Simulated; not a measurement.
Computed results, one entry a study.

## Monolayer GeSe, strain +4 %: surface electronic structure

The cell holds 4 atoms: 2 Ge and 2 Se. Cell: a = 3.973 Å, b = 4.555 Å, c = 17.784 Å, α = 90.0°, β = 90.0°, γ = 90.0°. It derives from GeSe. How the cell was made: sheets cut from a layered crystal; 1 sheet; biaxial strain (%): 4.; then relaxed. Regions: L1, 2 atoms (1 Se and 1 Ge); L2, 2 atoms (1 Ge and 1 Se). Vacuum lies along c.

```xyz
4
Lattice="3.9728 0.0000 0.0000 0.0000 4.5552 0.0000 0.0000 0.0000 17.7838" Properties=species:S:1:pos:R:3
Ge    0.9932    1.7660   10.1278
Se    2.9796    0.0424   10.0973
Se    0.9932    2.3200    7.6866
Ge    2.9796    4.0436    7.6561
```

```
method                        : DFT, PBEsol, plane-wave PAW, scalar-relativistic; PAW set soft_1
program                       : unnamed code
settings of one run           : cutoff 420 eV, 8×6×1 k-mesh, Fermi-Dirac occupations, smearing width 0.02 eV, photon energies (21.2, 40.8, 1486.7, 5414.7) eV, gaussian fwhm 0.3 eV, lorentzian fwhm at zero 0.2 eV, lorentzian slope 0.08 eV per eV, sample temperature 77 K, light unpolarised, analyser angle 90 deg from the beam (unpolarised) or the polarisation (linear), emission gaussian fwhm 0.2 eV, emission angle 45 deg from the normal, DOS method Gaussian, spectral half width 0.15 eV, supercell matrix ([1, 0, 0], [0, 1, 0], [0, 0, 1]), primitive lattice ([3.9728, 0.0, 0.0], [0.0, 4.5552, 0.0], [0.0, 0.0, 17.78382]) Å, paw, PAW set soft 1
cost                          : 2 runs, 40 s in all on 4 threads of Arm Neoverse V1, shared host (the runs of this entry)
notes                         : At 1486.7 eV the valence spectrum has its highest listed peaks within 13 eV at 0.6 eV (Se 4p), 2.1 eV (Se 4p), 3.0 eV (Se 4p), 7.5 eV (Ge 4s) and 12.5 eV (Se 4s), and the deeper Ge 3d line at 24.1 eV is higher still (without the spin–orbit splitting that a measurement shows). The affinity uses the Kohn–Sham gap, which is too small, so the true affinity is lower and the true ionisation potential usually higher.
ionisation potential          : 5.01 eV
electron affinity (Kohn–Sham) : 3.63 eV
```

The valence top of monolayer GeSe, strain +4 % lies 5.01 eV below the vacuum and the lowest empty level 3.63 eV. The gap on the path is direct at a point between Γ and Y.

[Logs are printed without paths, hosts, clocks, repeated set-up lines and the standing remarks that a program may print on its own settings, such as how far it seeks lower states.]

[Hosts, paths, dates, database ids (printed as entryN), source tags and the programs' standing remarks are cut or masked in the printed files.]

[Maps of the electrostatic potential energy from the program leave out the sawtooth potential of an applied field or a dipole correction, so their vacuum need not be flat; work functions include it.]
